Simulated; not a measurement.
**Charge state −1 of Li_i (4-fold void) in Li5SbO5 (C2/m)**

How does the lattice of Li5SbO5 (C2/m) respond to Li_i (4-fold void) at charge −1, and which states lie at the filling edge? The model is a cell of 88 host atoms with 1 Li put in.

Main program and level: unnamed code; plane-wave PAW DFT, PBEsol; relaxation and single points of a defect supercell at fixed charge in a uniform background.

**1. Starting point**

The cell holds 89 atoms: 41 Li, 8 Sb and 40 O. Its edges and angles: a = 10.478 Å, b = 10.478 Å, c = 11.601 Å, α = 107.4°, β = 107.4°, γ = 45.2°. It derives from Li5SbO5 (space group C2/m). Nearest the centre at fractional (0.275, 0.275, 0.252): Li89 at 0.00 Å, Li5 at 2.06 Å, Li3 at 2.07 Å, Li24 at 2.07 Å, Li46 at 2.07 Å, Li4 at 2.57 Å, O54 at 2.65 Å, O32 at 2.65 Å. The cell carries charge −1.

Coordinates:

```xyz
89
Lattice="9.6725 -4.0286 -0.0043 9.6725 4.0286 -0.0043 -3.7619 0.0000 10.9737" Properties=species:S:1:pos:R:3 pbc="T T T"
Li    1.5529    0.0000    3.6041
Li   -0.9405    0.0000    2.7434
Li    5.0423    0.0000    4.7159
Li    2.7493    0.0000    0.7667
Li    6.2387    0.0000    1.8784
Sb    0.0000    0.0000    0.0000
O    -0.1504    0.0000    4.5302
O     4.8363    0.0000   -0.0021
O     6.8633    0.0000    3.7355
O     0.9282    0.0000    1.7471
O     7.9420    0.0000    0.9524
Li   -0.3281    0.0000    9.0909
Li   -2.8214    0.0000    8.2302
Li    3.1614    0.0000   10.2027
Li    0.8683    0.0000    6.2535
Li    4.3578    0.0000    7.3653
Sb   -1.8809    0.0000    5.4868
O    -2.0313    0.0000   10.0170
O     2.9553    0.0000    5.4847
O     4.9824    0.0000    9.2223
O    -0.9527    0.0000    7.2339
O     6.0611    0.0000    6.4392
Li    6.3891    2.0143    3.6020
Li    3.8958    2.0143    2.7413
Li    9.8786    2.0143    4.7137
Li    7.5855    2.0143    0.7645
Li   11.0750    2.0143    1.8763
Sb    4.8363    2.0143   -0.0021
O     4.6858    2.0143    4.5281
O     9.6725    2.0143   -0.0043
O    11.6996    2.0143    3.7333
O     5.7645    2.0143    1.7450
O    12.7783    2.0143    0.9502
Li    4.5082    2.0143    9.0888
Li    2.0149    2.0143    8.2281
Li    7.9977    2.0143   10.2006
Li    5.7046    2.0143    6.2514
Li    9.1941    2.0143    7.3631
Sb    2.9553    2.0143    5.4847
O     2.8049    2.0143   10.0149
O     7.7916    2.0143    5.4826
O     9.8187    2.0143    9.2202
O     3.8836    2.0143    7.2318
O    10.8974    2.0143    6.4371
Li    6.3891   -2.0143    3.6020
Li    3.8958   -2.0143    2.7413
Li    9.8786   -2.0143    4.7137
Li    7.5855   -2.0143    0.7645
Li   11.0750   -2.0143    1.8763
Sb    4.8363   -2.0143   -0.0021
O     4.6858   -2.0143    4.5281
O     9.6725   -2.0143   -0.0043
O    11.6996   -2.0143    3.7333
O     5.7645   -2.0143    1.7450
O    12.7783   -2.0143    0.9502
Li    4.5082   -2.0143    9.0888
Li    2.0149   -2.0143    8.2281
Li    7.9977   -2.0143   10.2006
Li    5.7046   -2.0143    6.2514
Li    9.1941   -2.0143    7.3631
Sb    2.9553   -2.0143    5.4847
O     2.8049   -2.0143   10.0149
O     7.7916   -2.0143    5.4826
O     9.8187   -2.0143    9.2202
O     3.8836   -2.0143    7.2318
O    10.8974   -2.0143    6.4371
Li   11.2254    0.0000    3.5999
Li    8.7321    0.0000    2.7391
Li   14.7149    0.0000    4.7116
Li   12.4218    0.0000    0.7624
Li   15.9112    0.0000    1.8742
Sb    9.6725    0.0000   -0.0043
O     9.5221    0.0000    4.5259
O    14.5088    0.0000   -0.0064
O    16.5359    0.0000    3.7312
O    10.6008    0.0000    1.7428
O    17.6145    0.0000    0.9481
Li    9.3445    0.0000    9.0867
Li    6.8511    0.0000    8.2260
Li   12.8339    0.0000   10.1984
Li   10.5408    0.0000    6.2492
Li   14.0303    0.0000    7.3610
Sb    7.7916    0.0000    5.4826
O     7.6412    0.0000   10.0127
O    12.6279    0.0000    5.4804
O    14.6549    0.0000    9.2180
O     8.7198    0.0000    7.2296
O    15.7336    0.0000    6.4349
Li    4.3794    0.0000    2.7589
```

The host's dielectric constants go in as inputs: (3.28, 3.42, 3.24) for the electrons alone, principal values (10.17, 11.71, 14.19) with the ions, from a response run on this crystal (DFPT, PBEsol) at that run's own cell.

The cell's shortest repeat is 8.1 Å.

**2. Geometry, PBEsol**

Random displacements of about 0.05 Å break the site symmetry at the start, so that the relaxation can reach a distorted minimum if there is one. Forces are taken at one point at (¼, ¼, ¼). The cell holds 1 electron more than the neutral one, with a uniform background that keeps it neutral on the whole.

Contents of qm1.relax/input.yaml:

```yaml
crystal:
  lattice:
    - [4.83626049, -2.01428815, -0.002135]
    - [4.83626049, 2.01428815, -0.002135]
    - [-1.88092547, 0.0, 5.48682516]
  atoms:
    - { symbol: Li, position: [0.28832333, 0.28832333, 0.65709259] }
    - { symbol: Li, position: [0.0, 0.0, 0.5] }
    - { symbol: Li, position: [0.6885477, 0.6885477, 0.86002782] }
    - { symbol: Li, position: [0.3114523, 0.3114523, 0.13997218] }
    - { symbol: Li, position: [0.71167667, 0.71167667, 0.34290741] }
    - { symbol: Sb, position: [0.0, 0.0, 0.0] }
    - { symbol: O, position: [0.14502679, 0.14502679, 0.82576217] }
    - { symbol: O, position: [0.5, 0.5, 0.0] }
    - { symbol: O, position: [0.84208943, 0.84208943, 0.68146151] }
    - { symbol: O, position: [0.15791057, 0.15791057, 0.31853849] }
    - { symbol: O, position: [0.85497321, 0.85497321, 0.17423783] }
  supercell: [2, 2, 2]
  defects:
    - { interstitial: { symbol: Li, position: [0.275317, 0.275317, 0.25163] } }
total_charge: -1
basis:
  ecutwfc: 420
  xc_grid: 2
hamiltonian:
  xc: pbesol
kpoints:
  mp_grid: { grid: [1, 1, 1], shift: [0.25, 0.25, 0.25] }
scf:
  occupations: { method: fixed }
  max_iter: 60
output:
  forces: true
  charged_corrections:
    epsilon: [3.28, 3.42, 3.24]
    static_epsilon: [[14.06, 0.0, 0.71], [0.0, 11.71, 0.0], [0.71, 0.0, 10.3]]
relax:
  f_tol: 0.02
  max_steps: 80
  random_displacement: { amplitude: 0.05, seed: 6781 }
checkpoint:
  write: "../qm1.relax.run"
  compress: false
  write_wavefunctions: true
  write_every: 100000
```

The run is started by

```sh
dft run input.yaml --threads 4 --pin off --max-ram 7536MiB --backend cpu --events-out ev --progress --plain --runs-dir out
```

Numbers of over 12 decimals in the logs are rounded to 6 here.

What it wrote:

```text
[... repeated set-up lines and file paths are left out, and long positions are rounded to six places ...]
Engine: dft, x86_64-unknown-linux-gnu
Pseudopotentials: kind: paw
Pseudopotential: Li, paw, valence charge 3, recommended cutoff 420 eV (normal), Li.paw
Pseudopotential: Sb, paw, valence charge 15, recommended cutoff 420 eV (normal), Sb.paw
Pseudopotential: O, paw, valence charge 6, recommended cutoff 420 eV (normal), O.paw
Functional definition: PBEsol
  exchange = pbesol_x
  correlation = pbesol_c
Crystal: 89 atoms, lattice volume = 855.080 Å³
Basis set: ecut = 420 eV, 16739 PW (Γ), exchange–correlation on 144×144×160 points (8 copies of the dense FFT grid, shifted against one another)
Bands: 331, of which v1, the nominal top of the filled ones, is band 242 counted from 1 (241 counted from 0)
Symmetry: 1 space group operations
k-points: 1
Non-local potential: Li, projectors of the file, l = 0: 3, l = 1: 2, l = 2: 1
Non-local potential: Sb, projectors of the file, l = 0: 2, l = 1: 2, l = 2: 2, l = 3: 2
Non-local potential: O, projectors of the file, l = 0: 2, l = 1: 2, l = 2: 1
PAW form: soft (Blöchl's): semilocal exchange-correlation on the pseudo side does not see the compensation charge
PAW frozen core: Sb, regenerated for the run's functional, and the local potential with it (the file was generated under x = pbe(κ = 0.804, μ = 0.219515), c = pbe(β = 0.066725))
PAW frozen core: O, regenerated for the run's functional, and the local potential with it (the file was generated under x = pbe(κ = 0.804, μ = 0.219515), c = pbe(β = 0.066725))
PAW one-centre angular grid: Li, 110 points (default); XC on 64 Gauss nodes
PAW one-centre angular grid: Sb, 590 points (default); XC on 64 Gauss nodes
PAW one-centre angular grid: O, 110 points (default); XC on 64 Gauss nodes
Initial density: superposition of atomic densities (neutral atoms scaled as one to the charged cell's electrons: chi_scale 0, normalization atom), corrected by the library's trained network
Initial wavefunctions: pseudopotential atomic-orbital guess
Functional: x = pbesol(κ = 0.804, μ = 0.123457), c = pbesol(β = 0.046)
SCF iter   1: F=—  HF=-82076.306780 eV  |F-HF|=—  |Δ(HF+E_count)|=         —  Δρ=1.99e-2  dr2=5.60e0  ethr=1.77e-3  ⟨swp⟩=5.0  Hψ=1031  notcnv=0  defer=85
preconditioner: auto → Resta (q_TF=auto, 2.481 Å⁻¹)  ε∞=3.3  [insulator: Δε(μ)=0.392 eV  Ē_g=15.177 eV  n_scr=214 (ndim 8)  ℏωp=22.8 eV  f_vac=0.076  ε∞_Penn≈3.3]
SCF iter   2: F=—  HF=-82075.489803 eV  |F-HF|=—  |Δ(HF+E_count)|=   8.17e-1  Δρ=8.10e-3  dr2=1.26e0  ethr=1.16e-3  ⟨swp⟩=2.0  Hψ=423  notcnv=0  defer=85
SCF iter   3: F=—  HF=-82075.356427 eV  |F-HF|=—  |Δ(HF+E_count)|=   1.33e-1  Δρ=4.21e-3  dr2=1.96e-1  ethr=2.60e-4  ⟨swp⟩=2.0  Hψ=287  notcnv=0  defer=87
SCF iter   4: F=—  HF=-82075.330958 eV  |F-HF|=—  |Δ(HF+E_count)|=   2.55e-2  Δρ=1.89e-3  dr2=2.60e-2  ethr=4.05e-5  ⟨swp⟩=2.0  Hψ=285  notcnv=0  defer=87
SCF iter   5: F=—  HF=-82075.327687 eV  |F-HF|=—  |Δ(HF+E_count)|=   3.27e-3  Δρ=8.45e-4  dr2=7.63e-3  ethr=5.38e-6  ⟨swp⟩=2.0  Hψ=490  notcnv=0  defer=87
SCF iter   6: F=—  HF=-82075.326266 eV  |F-HF|=—  |Δ(HF+E_count)|=   1.42e-3  Δρ=2.59e-4  dr2=1.51e-3  ethr=1.58e-6  ⟨swp⟩=3.0  Hψ=534  notcnv=0  defer=87
SCF iter   7: F=—  HF=-82075.326371 eV  |F-HF|=—  |Δ(HF+E_count)|=   1.05e-4  Δρ=1.26e-4  dr2=3.05e-4  ethr=3.13e-7  ⟨swp⟩=3.0  Hψ=581  notcnv=0  defer=87
SCF iter   8: F=—  HF=-82075.326415 eV  |F-HF|=—  |Δ(HF+E_count)|=   4.38e-5  Δρ=6.47e-5  dr2=6.95e-5  ethr=6.31e-8  ⟨swp⟩=2.0  Hψ=398  notcnv=0  defer=87
SCF iter   9: F=—  HF=-82075.326443 eV  |F-HF|=—  |Δ(HF+E_count)|=   2.81e-5  Δρ=4.32e-5  dr2=1.87e-5  ethr=1.44e-8  ⟨swp⟩=2.0  Hψ=400  notcnv=0  defer=87
SCF iter  10: F=-82075.326446 eV  HF=-82075.326446 eV  |F-HF|=1.44e-7  |Δ(HF+E_count)|=   2.78e-6  Δρ=1.64e-5  dr2=2.61e-6  ethr=2.07e-9  ⟨swp⟩=4.0  Hψ=793  notcnv=0
SCF 1 converged in 10 iterations: F = -82075.326446 eV  dr2 = 2.61e-6
  greatest PAW one-centre occupation: 1.000 electrons in one spin orbital (limit 2), on the Li atom at site 4 (counted from 0), in its partial waves of l = 0
relax step   1: F+E_penalty+E_count = -82075.32644560 eV  Δ(F+E_penalty+E_count) = +0.000e0 eV  max|allowed force component| = 2.214e0 eV/Å  Δτ_max = 0.0000 Å  (10 SCF iters, dr2 threshold 1.00e-5 eV, accepted)
[... the SCF cycles and remarks between the steps are left out from here to the last step ...]
relax step   2: F+E_penalty+E_count = -82077.14568864 eV  Δ(F+E_penalty+E_count) = -1.819e0 eV  max|allowed force component| = 8.684e-1 eV/Å  Δτ_max = 0.1629 Å  (8 SCF iters, dr2 threshold 1.00e-4 eV, accepted)
relax step   3: F+E_penalty+E_count = -82077.63163253 eV  Δ(F+E_penalty+E_count) = -4.859e-1 eV  max|allowed force component| = 2.881e-1 eV/Å  Δτ_max = 0.1809 Å  (7 SCF iters, dr2 threshold 4.71e-5 eV, accepted)
relax step   4: F+E_penalty+E_count = -82077.79794201 eV  Δ(F+E_penalty+E_count) = -1.663e-1 eV  max|allowed force component| = 1.686e-1 eV/Å  Δτ_max = 0.2000 Å  (7 SCF iters, dr2 threshold 9.14e-6 eV, accepted)
relax step   5: F+E_penalty+E_count = -82077.91412251 eV  Δ(F+E_penalty+E_count) = -1.162e-1 eV  max|allowed force component| = 2.173e-1 eV/Å  Δτ_max = 0.1957 Å  (8 SCF iters, dr2 threshold 3.13e-6 eV, accepted)
relax step   6: F+E_penalty+E_count = -82077.98669161 eV  Δ(F+E_penalty+E_count) = -7.257e-2 eV  max|allowed force component| = 3.353e-1 eV/Å  Δτ_max = 0.2000 Å  (7 SCF iters, dr2 threshold 1.62e-5 eV, accepted)
relax step   7: F+E_penalty+E_count = -82078.05650307 eV  Δ(F+E_penalty+E_count) = -6.981e-2 eV  max|allowed force component| = 2.703e-1 eV/Å  Δτ_max = 0.1955 Å  (6 SCF iters, dr2 threshold 1.00e-4 eV, accepted)
relax step   8: F+E_penalty+E_count = -82078.17607146 eV  Δ(F+E_penalty+E_count) = -1.196e-1 eV  max|allowed force component| = 2.507e-1 eV/Å  Δτ_max = 0.2000 Å  (7 SCF iters, dr2 threshold 4.75e-5 eV, accepted)
relax step   9: F+E_penalty+E_count = -82078.20735419 eV  Δ(F+E_penalty+E_count) = -3.128e-2 eV  max|allowed force component| = 3.727e-1 eV/Å  Δτ_max = 0.1941 Å  (7 SCF iters, dr2 threshold 4.08e-5 eV, accepted)
relax step  10: F+E_penalty+E_count = -82078.27049440 eV  Δ(F+E_penalty+E_count) = -6.314e-2 eV  max|allowed force component| = 1.861e-1 eV/Å  Δτ_max = 0.0766 Å  (5 SCF iters, dr2 threshold 1.00e-4 eV, accepted)
relax step  11: F+E_penalty+E_count = -82078.38922181 eV  Δ(F+E_penalty+E_count) = -1.187e-1 eV  max|allowed force component| = 2.926e-1 eV/Å  Δτ_max = 0.2000 Å  (8 SCF iters, dr2 threshold 8.63e-6 eV, accepted)
[...]
relax step  20: F+E_penalty+E_count = -82078.92978069 eV  Δ(F+E_penalty+E_count) = -2.468e-2 eV  max|allowed force component| = 1.259e-1 eV/Å  Δτ_max = 0.0978 Å  (9 SCF iters, accepted)
relax step  21: F+E_penalty+E_count = -82078.94126622 eV  Δ(F+E_penalty+E_count) = -1.149e-2 eV  max|allowed force component| = 8.367e-2 eV/Å  Δτ_max = 0.1000 Å  (6 SCF iters, dr2 threshold 6.01e-6 eV, accepted)
relax step  22: F+E_penalty+E_count = -82078.94689182 eV  Δ(F+E_penalty+E_count) = -5.626e-3 eV  max|allowed force component| = 1.173e-1 eV/Å  Δτ_max = 0.1487 Å  (7 SCF iters, dr2 threshold 3.09e-6 eV, accepted)
relax step  23: F+E_penalty+E_count = -82078.95335470 eV  Δ(F+E_penalty+E_count) = -6.463e-3 eV  max|allowed force component| = 7.184e-2 eV/Å  Δτ_max = 0.0363 Å  (6 SCF iters, dr2 threshold 6.07e-6 eV, accepted)
relax step  24: F+E_penalty+E_count = -82078.87950568 eV  Δ(F+E_penalty+E_count) = +7.385e-2 eV  max|allowed force component| = 5.917e-1 eV/Å  Δτ_max = 0.2000 Å  (9 SCF iters, dr2 threshold 1.94e-6 eV, rejected (line search))
relax step  25: F+E_penalty+E_count = -82078.96527569 eV  Δ(F+E_penalty+E_count) = -1.192e-2 eV  max|allowed force component| = 5.963e-2 eV/Å  Δτ_max = 0.0985 Å  (9 SCF iters, accepted)
relax step  26: F+E_penalty+E_count = -82078.96631058 eV  Δ(F+E_penalty+E_count) = -1.035e-3 eV  max|allowed force component| = 1.483e-1 eV/Å  Δτ_max = 0.0752 Å  (7 SCF iters, dr2 threshold 1.33e-6 eV, accepted)
relax step  27: F+E_penalty+E_count = -82078.96914656 eV  Δ(F+E_penalty+E_count) = -2.836e-3 eV  max|allowed force component| = 7.800e-2 eV/Å  Δτ_max = 0.0228 Å  (5 SCF iters, dr2 threshold 1.52e-5 eV, accepted)
relax step  28: F+E_penalty+E_count = -82078.96122016 eV  Δ(F+E_penalty+E_count) = +7.926e-3 eV  max|allowed force component| = 2.610e-1 eV/Å  Δτ_max = 0.0430 Å  (7 SCF iters, dr2 threshold 1.68e-6 eV, rejected (line search))
relax step  29: F+E_penalty+E_count = -82078.96987463 eV  Δ(F+E_penalty+E_count) = -7.281e-4 eV  max|allowed force component| = 3.995e-2 eV/Å  Δτ_max = 0.0106 Å  (8 SCF iters, accepted)
relax step  30: F+E_penalty+E_count = -82078.96309158 eV  Δ(F+E_penalty+E_count) = +6.783e-3 eV  max|allowed force component| = 3.125e-1 eV/Å  Δτ_max = 0.0224 Å  (7 SCF iters, dr2 threshold 4.19e-7 eV, rejected (line search))
SCF iter   1: F=—  HF=-82078.972023 eV  |F-HF|=—  |Δ(HF+E_count)|=         —  Δρ=8.30e-4  dr2=4.73e-3  ethr=9.15e-6  ⟨swp⟩=5.0  Hψ=575  notcnv=0  defer=87
SCF iter   2: F=—  HF=-82078.971096 eV  |F-HF|=—  |Δ(HF+E_count)|=   9.26e-4  Δρ=4.31e-4  dr2=1.08e-3  ethr=9.77e-7  ⟨swp⟩=2.0  Hψ=510  notcnv=0  defer=87
SCF iter   3: F=—  HF=-82078.970941 eV  |F-HF|=—  |Δ(HF+E_count)|=   1.56e-4  Δρ=2.17e-4  dr2=4.47e-4  ethr=2.23e-7  ⟨swp⟩=2.0  Hψ=417  notcnv=0  defer=85
SCF iter   4: F=—  HF=-82078.970872 eV  |F-HF|=—  |Δ(HF+E_count)|=   6.85e-5  Δρ=4.71e-5  dr2=1.99e-5  ethr=9.24e-8  ⟨swp⟩=2.0  Hψ=379  notcnv=0  defer=85
SCF iter   5: F=—  HF=-82078.970230 eV  |F-HF|=—  |Δ(HF+E_count)|=   6.42e-4  Δρ=2.46e-5  dr2=4.26e-6  ethr=4.10e-9  ⟨swp⟩=2.0  Hψ=487  notcnv=0  defer=85
SCF iter   6: F=—  HF=-82078.970230 eV  |F-HF|=—  |Δ(HF+E_count)|=   3.46e-7  Δρ=8.15e-6  dr2=4.72e-7  ethr=8.79e-10  ⟨swp⟩=2.0  Hψ=404  notcnv=0  defer=85
SCF iter   7: F=-82078.970230 eV  HF=-82078.970230 eV  |F-HF|=1.18e-8  |Δ(HF+E_count)|=   1.66e-7  Δρ=3.21e-6  dr2=7.85e-8  ethr=2.07e-11  ⟨swp⟩=4.0  Hψ=959  notcnv=0
SCF 31 converged in 7 iterations: F = -82078.970230 eV  dr2 = 7.85e-8
relax step  31: F+E_penalty+E_count = -82078.97022980 eV  Δ(F+E_penalty+E_count) = -3.552e-4 eV  max|allowed force component| = 7.057e-3 eV/Å  Δτ_max = 0.0088 Å  (7 SCF iters, accepted)
NSCF: frozen V_eff on 1 k-points
the band table was solved once a step of the walk had ended and its energy, with any forces and stress, was formed, with the checks that follow a solve (1529 applications of the Hamiltonian). They found nothing against the state; [...]
SCF converged after 7 iterations
Free energy (F): -82078.970230 eV
Harris-Foulkes:  -82078.970230 eV  (|F-HF|=1.18e-8)
Internal energy: -82078.970230 eV  (E = F + TS)
E sigma→0 (E₀):  -82078.970230 eV
Fermi energy:    7.098446 eV
--- Per-component energies (eV) ---
  E_band       = -5088.998075
  E_kinetic    = 9676.441798
  E_local      = -35541.610972  (includes V_loc(G=0)·N_el)
  E_nonlocal   = 3564.611924
  E_hartree    = 14172.959546
  E_xc         = -4505.126638
  E_vxc        = -5154.269586  (∫ρ·V_xc dr)
  E_paw        = -42969.458961  (= ΣΔE_a)
  E_vpaw       = -5980.189131  (= ΣTr[D̂ρ^β])
  E_aug_tail   = 0.098750  (compensation charges beyond the density's cutoff)
  E_ewald      = -26480.952049
  E_core_change = 4.066372  (= ΣΔE_core)
  E_smearing   = -0.000000  (= −TS)
  E_closure    = 0.000000  (closes the sum)
  E_deformation_potential = -16.672624  (in the stress; not in F)
  Σ components = -82078.970230   (vs F -82078.970230, Δ=0.00e0)
--- Forces (eV/Å), atoms counted from 1 ---
  atom   1  Li    -0.00030520    -0.00019305     0.00017980
  atom   2  Li     0.00058986    -0.00025542     0.00050882
  atom   3  Li    -0.00032475     0.00038008     0.00103951
  atom   4  Li     0.00072049    -0.00143395    -0.00257828
  atom   5  Li    -0.00243784    -0.00146038    -0.00301118
  [... 3 atoms left out ...]
  atom   9  O     -0.00118291     0.00089411    -0.00292586
  [... 14 atoms left out ...]
  atom  24  Li     0.00292709     0.00336875    -0.00076373
  [... 7 atoms left out ...]
  atom  32  O     -0.00034249    -0.00313357    -0.00063523
  [... 13 atoms left out ...]
  atom  46  Li     0.00008651    -0.00033061     0.00034624
  [... 4 atoms left out ...]
  atom  51  O      0.00144933     0.00008172    -0.00090454
  [... 2 atoms left out ...]
  atom  54  O     -0.00095012     0.00208128     0.00032769
  [... 34 atoms left out ...]
  atom  89  Li     0.00405190    -0.00357383     0.00469218
  max |Σ_I F_I| component: 7.79e-5 eV/Å
--- Charged-cell corrections in eV (Makov–Payne, q = -1.000 e, ε = [[14.060, 0.000, 0.710], [0.000, 11.710, 0.000], [0.710, 0.000, 10.300]]) ---
  F (periodic)     = -82078.970230  (uncorrected; the corrections below are reported, never added to it)
  E_corr1          = +0.174125  (monopole, q²α_M/2ε̄L, of the cell on which ε is isotropic)
  F Makov-Payne    = -82078.796105  (F + E_corr1; no measured alignment; for a localised charge, not one spread in a band: unchecked)
  no potential alignment in this run, which stands beside a crystal: run the host's input off dft write-host-input, and read the two finished runs by dft place-levels (neither reads a slab, a wire or a sheet, whose cell leaves a vacuum)
--- Band table (eV) ---
  k-point 0: bands = ["-37.7406", "-37.7275", "-37.6540", "-37.6163", [... 323 left out ...] "17.3547", "17.4195", "17.4597", "17.5492"]
--- Relaxed structure (31 steps of the walk, 27 accepted, 0 SCFs on fresh bases) ---
  F+E_penalty+E_count = -82078.97022980 eV   max|allowed force component| = 7.057e-3 eV/Å
  atoms:
    - { symbol: Li, position: [0.147969, 0.144917, 0.329363] }
    - { symbol: Li, position: [0.000651, -0.003944, 0.249057] }
    - { symbol: Li, position: [0.348456, 0.336885, 0.425989] }
    - { symbol: Li, position: [0.120056, 0.156392, 0.066821] }
    - { symbol: Li, position: [0.359400, 0.397401, 0.186837] }
    [... 3 atoms left out ...]
    - { symbol: O, position: [0.440374, 0.409142, 0.347426] }
    [... 14 atoms left out ...]
    - { symbol: Li, position: [-0.036672, 0.545785, 0.238842] }
    [... 7 atoms left out ...]
    - { symbol: O, position: [0.108515, 0.555194, 0.166034] }
    [... 13 atoms left out ...]
    - { symbol: Li, position: [0.526733, -0.029307, 0.245227] }
    [... 4 atoms left out ...]
    - { symbol: O, position: [0.581548, 0.063510, 0.414710] }
    [... 2 atoms left out ...]
    - { symbol: O, position: [0.502195, 0.155218, 0.162385] }
    [... 34 atoms left out ...]
    - { symbol: Li, position: [0.228294, 0.292613, 0.137667] }
```

It took 18 min on 4 threads of AMD EPYC 7571, shared host; peak memory 2 GiB.

(Part 1 of 2 ends here.)

[Logs are printed without paths, hosts, clocks, repeated set-up lines and the standing remarks that a program may print on its own settings, such as how far it seeks lower states.]

[Hosts, paths, dates, database ids (printed as entryN), source tags and the programs' standing remarks are cut or masked in the printed files.]

[A defect's name tells the site on which it was built; relaxed atoms can leave that site.]

[For some hosts the program warned that the k-mesh of the response run may be too coarse for force constants and the static dielectric constant; such warnings are not shown here.]
